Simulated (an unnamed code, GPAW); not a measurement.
# Second-order optical response of TePtSe (model structure)

Aim: the second-order susceptibility of TePtSe (model structure), which has no centre of inversion. The structure is a model built here, which may or may not match a known phase. The cell is first relaxed with the unnamed code.

Main program and level: GPAW 26.7.0; DFT, RPBE, plane-wave PAW (GPAW data sets), scalar-relativistic, independent-particle second-harmonic generation.

Most raw output is cut from this account.

## Step 1: Starting point

The cell holds 3 atoms: 1 Pt, 1 Te and 1 Se. Its edges and angles: a = 3.825 Å, b = 3.825 Å, c = 28.981 Å, α = 90.0°, β = 90.0°, γ = 120.0°. All Ni replaced by Pt in a single layer of NiTeSe. Vacuum lies along c. The height across the vacuum is the one that the program set for its solve, not the one typed.

## Step 2: Relaxation

Spectra hang on bond lengths, so the cell is first brought to its minimum.

This step: DFT, RPBE, plane-wave PAW, default files, scalar-relativistic, relaxation (unnamed code).

input.yaml

```yaml
crystal:
  lattice:
    - [3.8245744113, -2.9e-09, 0.0]
    - [-1.9122872032, 3.3121786003, 0.0]
    - [0.0, 0.0, 18.51915103]
  atoms:
    - { symbol: Pt, position: [0.3333333333, 0.6666666667, 0.50552657] }
    - { symbol: Te, position: [0.6666666667, 0.3333333333, 0.43006232] }
    - { symbol: Se, position: [0.0, 0.0, 0.56993768] }
  periodic: [true, true, false]
kpoints:
  mp_grid: { grid: [7, 7, 1] }
scf:
  occupations: { method: fermi_dirac, width: 0.05 }
hamiltonian:
  xc: rpbe
output:
  forces: true
  stress: true
relax:
  f_tol: 0.02
  max_steps: 50
  cell: {}
```

Started as:

```sh
$ dft run input.yaml --threads 1 --pin off --max-ram 4096MiB --backend cpu --events-out ev --progress --plain --runs-dir out
```

Wall time 42 s (1 thread of Arm Neoverse V2, shared host); peak memory 0.52 GiB.

With the open boundary the program solves in a cell lengthened to 29.0 Å along the normal; volumes below are of that cell.

Step by step:

```tsv
step	energy less that of the first step (eV)	largest force component (eV/Å)	volume (Å³)
1	0.0000	1.5399	367.12
2	-0.0634	1.1198	377.06
3	-0.1851	0.2258	385.49
4	-0.1882	0.0467	386.86
5	-0.1883	0.0131	386.90
6*	-0.1890	0.0130	386.90
```

Relaxation steps marked * repeat the geometry before them on a plane-wave basis chosen anew for their cell, so energy and pressure can jump there.

The run keeps the 6 symmetry operations that it works with, so distortions that break them were not tested.

```tsv
cell as run	before	after	change
a (Å)	3.825	3.926	+2.7 %
b (Å)	3.825	3.926	+2.7 %
```

The atoms that moved most (Å, along periodic axes as changes of fractional coordinates times the final cell, across vacuum about the mean position):

```tsv
atom	dx	dy	dz	length
Se3	0.000	0.000	0.068	0.068
Te2	0.000	0.000	-0.037	0.037
Pt1	0.000	0.000	-0.030	0.030
```

The relaxed structure:

```xyz
3
Lattice="3.9262 0.0000 0.0000 -1.9631 3.4002 0.0000 0.0000 0.0000 28.9807" Properties=species:S:1:pos:R:3
Pt    0.0000    2.2668    9.3315
Te    1.9631    1.1334    7.9270
Se    0.0000    0.0000   10.6226
```

The relaxation ends with a largest force component of 0.013 eV/Å.

## Step 3: Ground state

First the ground state: is it a metal or has it a gap?

This step: DFT, RPBE, plane-wave PAW (GPAW data sets), scalar-relativistic, ground state (GPAW 26.7.0).

The cell differs from the one that the last finished run ended in (c 28.981 → 18.519 Å).

gs.py

```python
from ase import Atoms
from ase.dft.bandgap import bandgap
from gpaw import GPAW, PW, FermiDirac

atoms = Atoms(['Pt', 'Te', 'Se'],
              cell=[[3.926247934294, -0.000000002922, 0.000000000000],
                    [-1.963123964616, 3.400230454116, 0.000000000000],
                    [0.000000000000, 0.000000000000, 18.519151030000]],
              scaled_positions=[[0.333333333333, 0.666666666667, 0.503063493600],
                                [0.666666666667, 0.333333333333, 0.427220311800],
                                [0.000000000000, 0.000000000000, 0.572779688200]],
              pbc=[True, True, False])
atoms.calc = GPAW(mode=PW(500), xc='RPBE', kpts={'size': (7, 7, 1), 'gamma': True},
                  occupations=FermiDirac(0.05), maxiter=150, txt='gs.txt')
print('energy (eV)', atoms.get_potential_energy())
print('Fermi level (eV)', atoms.calc.get_fermi_level())
print('valence electrons', atoms.calc.get_number_of_electrons())
print('gap (eV)', bandgap(atoms.calc, output=None)[0])
print('direct gap (eV)', bandgap(atoms.calc, direct=True, output=None)[0])
atoms.calc.write('gs.gpw')
```

Started as:

```sh
$ OMP_NUM_THREADS=1 python gs.py
```

Read-outs, printed or worked out from the files:

```
energy                 : -12.98 eV
Fermi energy           : -1.151 eV
gap on the k-mesh      : 1.099 eV
direct gap on the mesh : 1.410 eV
electrons              : 28
```

There is a gap, 1.10 eV on this mesh (points off the mesh can give less).

## Step 4: Momentum matrix elements

First the matrix elements, on the mesh without point-group folding.

This step: DFT, RPBE, plane-wave PAW (GPAW data sets), scalar-relativistic, bands at fixed density, momentum matrix elements (GPAW 26.7.0).

nlo.py

```python
from ase.dft.bandgap import bandgap
from gpaw import GPAW, FermiDirac
from gpaw.nlopt.matrixel import make_nlodata

calc = GPAW('gs.gpw').fixed_density(kpts={'size': (18, 18, 1), 'gamma': True}, nbands=33, convergence={'bands': 27},
                                    occupations=FermiDirac(0.001), symmetry={'point_group': False, 'time_reversal': True}, txt='nlo.txt')
print('gap (eV)', bandgap(calc, output=None)[0])
print('direct gap (eV)', bandgap(calc, direct=True, output=None)[0])
print('top band over the Fermi level (eV)', min(calc.get_eigenvalues(kpt=k)[26] for k in range(len(calc.get_ibz_k_points()))) - calc.get_fermi_level())
calc.write('nlo.gpw', mode='all')
make_nlodata('nlo.gpw', ni=2, nf=27).write('mml.npz')
```

Started as:

```sh
$ OMP_NUM_THREADS=1 python nlo.py
```

Numbers from this step:

| Item | Value |
| --- | --- |
| direct gap on the mesh | 1.161 eV |

## Step 5: Second-harmonic generation

χ(2) couples two photons to one and vanishes in a crystal with a centre of inversion.

This step: DFT, RPBE, plane-wave PAW (GPAW data sets), scalar-relativistic, independent-particle second-harmonic generation (GPAW 26.7.0).

shg.py

```python
import numpy as np
from gpaw.mpi import world
from gpaw.nlopt.basic import NLOData
from gpaw.nlopt.shg import get_shg

nlodata = NLOData.load('mml.npz', comm=world)
w = np.linspace(0.05, 6, 121)
for pol in ['xxy', 'xxz', 'zxx', 'zzz']:
    x = get_shg(nlodata, freqs=w, eta=0.05, pol=pol, eshift=0, gauge='lg', out_name=f'shg_{pol}.npy')
    np.savetxt(f'shg_{pol}.txt', np.c_[w, x[1].real * 1e12, x[1].imag * 1e12], fmt='%.5g', header='eV, Re and Im chi(2) in pm/V')
```

Started as:

```sh
$ OMP_NUM_THREADS=1 python shg.py
```

Read-outs, printed or worked out from the files:

| Quantity | Value |
| --- | --- |
| largest chi(2) component at low energy | 150.5 nm pm/V |
| largest chi(2) at a resonance | 1248 nm pm/V |

Sum at mesh points, not converged in k. The |χ(2)(−2ω;ω,ω)| by pump photon energy; values in nm pm/V:

```tsv
pump photon energy (eV)	xxy	xxz	zxx	zzz
0.25	178	109	153	20.4
0.50	354	212	240	29.0
0.75	1078	411	732	67.5
1.00	574	218	1170	77.8
1.25	212	336	773	27.8
1.50	338	228	260	49.9
1.75	419	157	252	141
2.00	300	150	146	44.6
2.25	336	262	146	141
2.50	242	283	537	67.6
2.75	346	179	349	148
3.00	320	58.4	236	29.2
3.25	73.5	135	149	70.3
3.50	126	75.3	191	62.5
3.75	37.7	74.1	125	32.7
4.00	42.4	32.4	68.0	16.1
4.25	9.48	54.8	30.8	37.0
4.50	24.6	52.7	75.6	52.9
4.75	6.30	26.3	36.2	79.7
5.00	21.0	52.3	48.5	105
5.25	11.3	33.6	55.7	71.6
5.50	22.8	12.3	60.8	61.6
5.75	14.7	8.81	25.3	95.4
6.00	15.3	15.1	6.72	48.6
```

## Step 6: Shift current

The shift current is the intrinsic part of the bulk photovoltaic effect.

This step: DFT, RPBE, plane-wave PAW (GPAW data sets), scalar-relativistic, independent-particle shift current (GPAW 26.7.0).

shift.py

```python
import numpy as np
from gpaw.mpi import world
from gpaw.nlopt.basic import NLOData
from gpaw.nlopt.shift import get_shift

nlodata = NLOData.load('mml.npz', comm=world)
w = np.linspace(0.0, 8, 121)
for pol in ['xxy', 'xxz', 'zxx', 'zzz']:
    x = get_shift(nlodata, freqs=w, eta=0.05, pol=pol, eshift=0, Etol=0.01, out_name=f'shift_{pol}.npy')
    np.savetxt(f'shift_{pol}.txt', np.c_[w, x[1].real * 1e6], fmt='%.5g', header='eV, sigma in uA/V^2')
```

Started as:

```sh
$ OMP_NUM_THREADS=1 python shift.py
```

This step gave:

| Item | Value |
| --- | --- |
| largest shift conductivity in size | 117.1 nm uA/V² |

Sum at mesh points, not converged in k. Shift-current conductivity against photon energy; values in nm uA/V²:

```tsv
photon energy (eV)	xxy	xxz	zxx	zzz
0.0	0	0	0	0
0.5	-0.582	-0.164	-0.202	0.0182
1.0	-2.89	-0.712	-1.34	0.100
1.5	-103	-17.6	-16.6	1.09
2.0	10.3	-11.7	-13.1	6.45
2.5	-34.1	-68.8	-8.23	-0.268
3.0	-23.2	-0.0849	-4.77	0.897
3.5	-9.57	4.42	-2.31	2.74
4.0	-5.00	3.26	-4.74	-0.621
4.5	-4.31	-0.118	-3.72	-10.3
5.0	-4.13	-11.6	3.90	-6.22
5.5	2.81	-8.09	-1.63	3.22
6.0	3.80	-6.04	-1.21	2.57
6.5	-27.2	6.97	-8.34	-2.74
7.0	0.0637	-1.46	-6.33	-3.38
7.5	-3.00	-1.90	-4.94	-2.68
8.0	-3.19	-1.68	-4.65	-0.615
```

## Step 7: Scissors in SHG of 1 eV

The gap is opened by hand; the transitions move up and the static response falls.

This step: DFT, RPBE, plane-wave PAW (GPAW data sets), scalar-relativistic, independent-particle second-harmonic generation (GPAW 26.7.0).

shg.py

```python
import numpy as np
from gpaw.mpi import world
from gpaw.nlopt.basic import NLOData
from gpaw.nlopt.shg import get_shg

nlodata = NLOData.load('mml.npz', comm=world)
w = np.linspace(0.05, 6, 121)
for pol in ['xxy', 'xxz']:
    x = get_shg(nlodata, freqs=w, eta=0.05, pol=pol, eshift=1, gauge='lg', out_name=f'shg_{pol}.npy')
    np.savetxt(f'shg_{pol}.txt', np.c_[w, x[1].real * 1e12, x[1].imag * 1e12], fmt='%.5g', header='eV, Re and Im chi(2) in pm/V')
```

Started as:

```sh
$ OMP_NUM_THREADS=1 python shg.py
```

Numbers from this step:

- largest chi(2) component at low energy: 48.63 nm pm/V
- largest chi(2) at a resonance: 817.8 nm pm/V

The |χ(2)(−2ω;ω,ω)| by pump photon energy; values in nm pm/V:

```tsv
pump photon energy (eV)	xxy	xxz
0.25	51.5	38.5
0.50	62.4	45.4
0.75	91.3	63.4
1.00	199	130
1.25	589	248
1.50	264	140
1.75	139	185
2.00	144	166
2.25	221	99.5
2.50	261	205
2.75	230	185
3.00	113	176
3.25	349	246
3.50	633	427
3.75	164	43.4
4.00	70.1	48.8
4.25	95.8	82.8
4.50	30.9	44.2
4.75	26.5	84.2
5.00	18.4	35.7
5.25	27.3	48.4
5.50	22.1	25.7
5.75	8.05	16.7
6.00	13.4	3.21
```

The low-energy χ(2) xxy goes from 151 to 48.6 nm pm/V.

## Step 8: Outcome

* largest chi(2) component at low energy (second-harmonic generation, xxy): 151 nm pm/V
* largest shift conductivity in size (shift current): 117 nm uA/V²
* largest chi(2) component at low energy (scissors in SHG of 1 eV, xxy): 48.6 nm pm/V

χ(2) at low energy, read on the largest component that both runs hold, moves in “scissors in SHG of 1 eV” (-68 %). The largest component at low energy is 151 nm pm/V; the highest resonance of the components run reaches 1248 nm pm/V on the program's fine grid, a height that hangs on mesh and broadening. Heights and fine structure depend on the k-mesh and the broadening typed. These are independent-particle sums without local fields or excitons; the scissors shift is typed, and χ(2) falls as the gap grows. The scripts print values over the cell's volume; the tables give them times the cell height, 1.85 nm. Far below the gap xxz and zxx should agree (Kleinman symmetry); they don't here, so these values are doubtful. Spin-orbit coupling is left out although heavy atoms are present.

[Machine, clock and banner lines and Python warnings are left out of the logs.]

[Logs are printed without paths, hosts, clocks, repeated set-up lines and the standing remarks that a program may print on its own settings, such as how far it seeks lower states.]

[Hosts, paths, dates, database ids (printed as entryN), source tags and the programs' standing remarks are cut or masked in the printed files.]
